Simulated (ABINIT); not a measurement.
Planning a run of ABINIT 10.8.3 on Cs2SnBr6 (Fm-3m). The input:

```
acell 3*1.0 Angstrom
rprim 
  0.000000000000 5.493141607300 5.493141607300
  5.493141607300 0.000000000000 5.493141607300
  5.493141607300 5.493141607300 0.000000000000
ntypat 3
znucl 55 50 35
natom 9
typat 1 1 2 3 3 3 3 3 3
xred 
  0.750000000000 0.750000000000 0.750000000000
  0.250000000000 0.250000000000 0.250000000000
  0.000000000000 0.000000000000 0.000000000000
  0.239351610000 0.239351610000 0.760648390000
  0.760648390000 0.760648390000 0.239351610000
  0.760648390000 0.239351610000 0.239351610000
  0.239351610000 0.760648390000 0.239351610000
  0.239351610000 0.760648390000 0.760648390000
  0.760648390000 0.239351610000 0.760648390000
pp_dirpath "pseudos"
pseudos "Cs.upf, Sn.upf, Br.upf"
ecut 38
ngkpt 2 2 2
nshiftk 1
shiftk 0 0 0
kptopt 1
chksymbreak 0
istwfk *1
occopt 1
irdwfk 1
optdriver 3
nband 207
ecuteps 3.2
inclvkb 2
awtr 1
symchi 1
indata_prefix "in"
outdata_prefix "out"
tmpdata_prefix "tmp"
```

```sh
OMP_NUM_THREADS=1 mpirun -n 8 abinit run.abi > log
```

How long will it take on 8 MPI ranks of AMD EPYC 7R43, shared host, and how much memory?

It took 5.9 min; on shared hardware allow 2.9 min to 12 min. Peak host memory was 11 GiB.

[Paths, hosts, dates, memory and timing lines, banners, echoed tables and standing remarks are left out of the program output.]

[Logs are printed without paths, hosts, clocks, repeated set-up lines and the standing remarks that a program may print on its own settings, such as how far it seeks lower states.]

[Runs of the session that timed out or met a known fault of the program may be left out.]

[Hosts, paths, dates, database ids (printed as entryN), source tags and the programs' standing remarks are cut or masked in the printed files.]

[G0W0 gaps are taken among the corrected bands and points alone; a level outside them can change the order at an edge.]

[Where the unnamed code stands beside ABINIT at settings called matched, ABINIT's density can come from a denser mesh and the files from another edition; pairs whose starting gaps differed by over 0.03 eV were left out, so agreement reads better than it is.]
